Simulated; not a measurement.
# Collinear magnetic orders of EuMn2As2, part 2 of 2

Wanted: the moments of EuMn2As2 and the energy of each order that was tried.

Plane-wave spin-polarised DFT; first run at PBE with U = 6 eV on Eu f; each input names its own settings.

So far, largest site moment (μB): step 2 (run 1 (ferro +++)) 6.95; step 3 (run 2 (antiferro q=(0,0,1/2) +−+−+−)) 6.89; step 4 (run 3 (antiferro q=(0,1/2,0) +−+−−+)) 6.89.

In doubt: couplings from runs with rigid moments are approximate, which bears on exchange couplings and what follows from them.

### Step 5. Run 4 (antiferro q=(0,1/2,0) +−−++−)

Level of this step: PBE with U = 6 eV on Eu f; plane-wave spin-polarised DFT, collinear, PAW, self-consistent single point; PAW set soft_1.

This order needs a doubled cell of 10 atoms.

Contents of input.yaml:

```yaml
crystal:
  lattice:
    - [4.287, 0.0, 0.0]
    - [-4.287, 7.425301812, 0.0]
    - [0.0, 0.0, 7.225]
  atoms:
    - { symbol: Eu, position: [0.0, 0.0, 0.0], spin: 7.0 }
    - { symbol: Eu, position: [0.0, 0.5, 0.0], spin: -7.0 }
    - { symbol: Mn, position: [0.3333333333, 0.3333333334, 0.62], spin: -3.5 }
    - { symbol: Mn, position: [0.3333333333, 0.8333333333, 0.62], spin: 3.5 }
    - { symbol: Mn, position: [0.6666666667, 0.1666666666, 0.38], spin: 3.5 }
    - { symbol: Mn, position: [0.6666666667, 0.6666666666, 0.38], spin: -3.5 }
    - { symbol: As, position: [0.3333333333, 0.3333333334, 0.26] }
    - { symbol: As, position: [0.3333333333, 0.8333333333, 0.26] }
    - { symbol: As, position: [0.6666666667, 0.1666666666, 0.74] }
    - { symbol: As, position: [0.6666666667, 0.6666666666, 0.74] }
magnetization:
  spin_polarized: true
kpoints:
  mp_grid: { grid: [8, 4, 4] }
hamiltonian:
  xc: pbe
  hubbard:
    sites: [{ species: Eu, l: f, u_eff: 6.0 }]
    projectors: ortho-atomic
  pseudopotentials: { kind: paw, paw: { folder: soft_1 } }
scf:
  occupations: { method: fermi_dirac, width: 0.05 }
  lower_state_search: "off"
checkpoint:
  write: ground.run
  compress: false
  write_wavefunctions: false
  write_every: 100000
```

Run with:

```console
$ dft run input.yaml --threads 4 --pin off --max-ram 8192MiB --backend cpu --events-out ev --progress --plain --runs-dir out
```

Numbers of over 12 decimals in the logs are rounded to 6 here.

The log of the run:

```text
[...]
Crystal: 10 atoms, lattice volume = 229.988 Å³
Basis set: ecut = 420 eV, 4491 PW (Γ)
Bands: 110, of which v1, the nominal top of the filled ones, is band 77 counted from 1 (76 counted from 0)
Symmetry: 4 space group operations
[...]
k-points: 46 of 128
[...]
Starting moments: Σ|m| = 28 μB on 6 of 10 sites
[...]
Free energy (F): -52558.626858 eV
[...]
Internal energy: -52558.625209 eV  (E = F + TS)
E sigma→0 (E₀):  -52558.626033 eV
Entropy (-TS):   -0.001649 eV (-0.165 meV/atom)
Fermi energy:    10.285891 eV
[...]
Occupation matrices written to <dir>
[key lines of the parts left out:]
SCF converged after 19 iterations
Magnetization: 0.0000 μB (77.0000 up, 77.0000 down)
```

It took 72 s on 4 threads of Arm Neoverse V2, shared host; peak memory 2.3 GiB; 4.7 min of CPU time.

The run ends antiferromagnetic, with moments up to 6.89 μB, 122 meV an atom below the first run in free energy.

### Step 6. Run 5 (antiferro q=(0,0,1/2) +−−++−)

This order needs a doubled cell of 10 atoms.

input.yaml, the sections that differ from step 5:

```yaml
crystal:
  lattice:
    - [4.287, 0.0, 0.0]
    - [-2.1435, 3.712650906, 0.0]
    - [0.0, 0.0, 14.45]
  atoms:
    - { symbol: Eu, position: [0.0, 0.0, 0.0], spin: 7.0 }
    - { symbol: Eu, position: [0.0, 0.0, 0.5], spin: -7.0 }
    - { symbol: Mn, position: [0.3333333333, 0.6666666667, 0.31], spin: -3.5 }
    - { symbol: Mn, position: [0.3333333333, 0.6666666667, 0.81], spin: 3.5 }
    - { symbol: Mn, position: [0.6666666667, 0.3333333333, 0.19], spin: 3.5 }
    - { symbol: Mn, position: [0.6666666667, 0.3333333333, 0.69], spin: -3.5 }
    - { symbol: As, position: [0.3333333333, 0.6666666667, 0.13] }
    - { symbol: As, position: [0.3333333333, 0.6666666667, 0.63] }
    - { symbol: As, position: [0.6666666667, 0.3333333333, 0.37] }
    - { symbol: As, position: [0.6666666667, 0.3333333333, 0.87] }
kpoints:
  mp_grid: { grid: [8, 8, 2] }
# magnetization, hamiltonian, scf, checkpoint: as in step 5
```

The log of the run:

```text
[...]
Crystal: 10 atoms, lattice volume = 229.988 Å³
Basis set: ecut = 420 eV, 4483 PW (Γ)
Bands: 110, of which v1, the nominal top of the filled ones, is band 77 counted from 1 (76 counted from 0)
Symmetry: 12 space group operations
[...]
k-points: 20 of 128
[...]
Starting moments: Σ|m| = 28 μB on 6 of 10 sites
[...]
Free energy (F): -52558.730875 eV
[...]
Internal energy: -52558.711053 eV  (E = F + TS)
E sigma→0 (E₀):  -52558.720964 eV
Entropy (-TS):   -0.019822 eV (-1.982 meV/atom)
Fermi energy:    10.507269 eV
[...]
Occupation matrices written to <dir>
[key lines of the parts left out:]
SCF converged after 20 iterations
Magnetization: 0.0000 μB (77.0000 up, 77.0000 down)
```

It took 16 s on 4 threads; peak memory 1.4 GiB; 64 s of CPU time.

The run ends antiferromagnetic, with moments up to 6.92 μB, 133 meV an atom below the first run in free energy.

### Step 7. The states side by side

Lowest of the starts tried; no proof of the ground state. Ranking, by row:

```
                 typed order        final state  order kept  energy over the lowest (meV an atom)  energy (meV a magnetic atom)  largest moment (μB)  net moment (μB a cell)  atoms
antiferro q=(0,0,1/2) +--++-  antiferromagnetic         yes                                     0                             0                6.918                       0     10
antiferro q=(0,1/2,0) +-+--+  antiferromagnetic         yes                                  8.73                         14.55                 6.89                       0     10
antiferro q=(0,1/2,0) +--++-  antiferromagnetic         yes                                  10.4                         17.34                 6.89                       0     10
antiferro q=(0,0,1/2) +-+-+-  antiferromagnetic         yes                                 129.7                         216.2                6.889                       0     10
                   ferro +++      ferromagnetic         yes                                 132.9                         221.4                6.951                   15.75      5
```

### Step 8. Against a Heisenberg model

Couplings from a run on the lowest state (rigid moments), the nearest shells, then any above a tenth of the largest J:

```csv
pair,distance (Å),mean J (meV),range within the shell (meV)
Mn–Mn,3.02,-45.0,0
Eu–Mn,3.70,0.0388,0
Eu–Eu,4.29,0.479,0
Mn–Mn,4.29,-8.87,0
Eu–Mn,5.12,1.17,0
Mn–Mn,5.25,-1.41,0
Eu–Mn,5.66,0.995,0
Mn–Mn,6.02,-0.521,0
```

With E = −Σ J e·e over ordered pairs, summed pair by pair out to 7.93 Å, the orders cost (meV a magnetic atom):

| typed order | self-consistent | from the couplings |
| --- | --- | --- |
| antiferro q=(0,0,1/2) +--++- | 0.0 | 0.0 |
| antiferro q=(0,1/2,0) +-+--+ | 14.6 | 11.2 |
| antiferro q=(0,1/2,0) +--++- | 17.3 | 16.5 |
| antiferro q=(0,0,1/2) +-+-+- | 216.2 | 170.4 |
| ferro +++ | 221.4 | 172.2 |

### Step 9. What came out

| Property | Result |
| --- | --- |
| lowest state found | antiferromagnetic (typed antiferro q=(0,0,1/2) +−−++−) |
| largest site moment in that state | 6.92 μB |
| net moment a cell in that state | 0 μB |
| next state | antiferromagnetic, 14.6 meV a magnetic atom higher |

What this shows: Of the runs that finished, the antiferromagnetic state from the start «antiferro q=(0,0,1/2) +−−++−» lies lowest, with moments up to 6.92 μB, 15 meV a magnetic atom below the next, another antiferromagnetic state. The moments on Eu and Mn change by no more than 3 % between the orders, so they keep their size. A coupling run on the lowest state with moments reads a negative rotation (-93 meV a cell at q = (0.00, 0.10, 0.00) of its cell, a point of a coarse mesh), so another order, collinear or not, may lie lower; for orders in the ranking the self-consistent energies outweigh this reading. The couplings rank the orders as the self-consistent runs do; the largest miss is 49.2 meV, on an order at 221 meV.

**Limits.** Only free energies at a smearing of 0.05 eV are compared; with states at the Fermi level the differences shift at zero width. Only 5 distinct collinear end states were compared; further patterns, canted and longer-period orders are not in the ranking. The cell is a database entry; whether it is the phase that this substance takes at low temperature was not checked, so the results belong to this structure alone. The program's own search for lower states was off in the run that this rests on. The 4f shell is half filled, so it carries no orbital moment to first order.

[Logs and program files are shortened in this print: banners, set-up blocks, solver, clock and traceback lines can be left out without a mark of their own.]

[Logs are printed without paths, hosts, clocks, repeated set-up lines and the standing remarks that a program may print on its own settings, such as how far it seeks lower states.]

[Hosts, paths, dates, database ids (printed as entryN), source tags and the programs' standing remarks are cut or masked in the printed files.]

[Where a cell is said to come from a database of computed structures, the database is the Materials Project.]
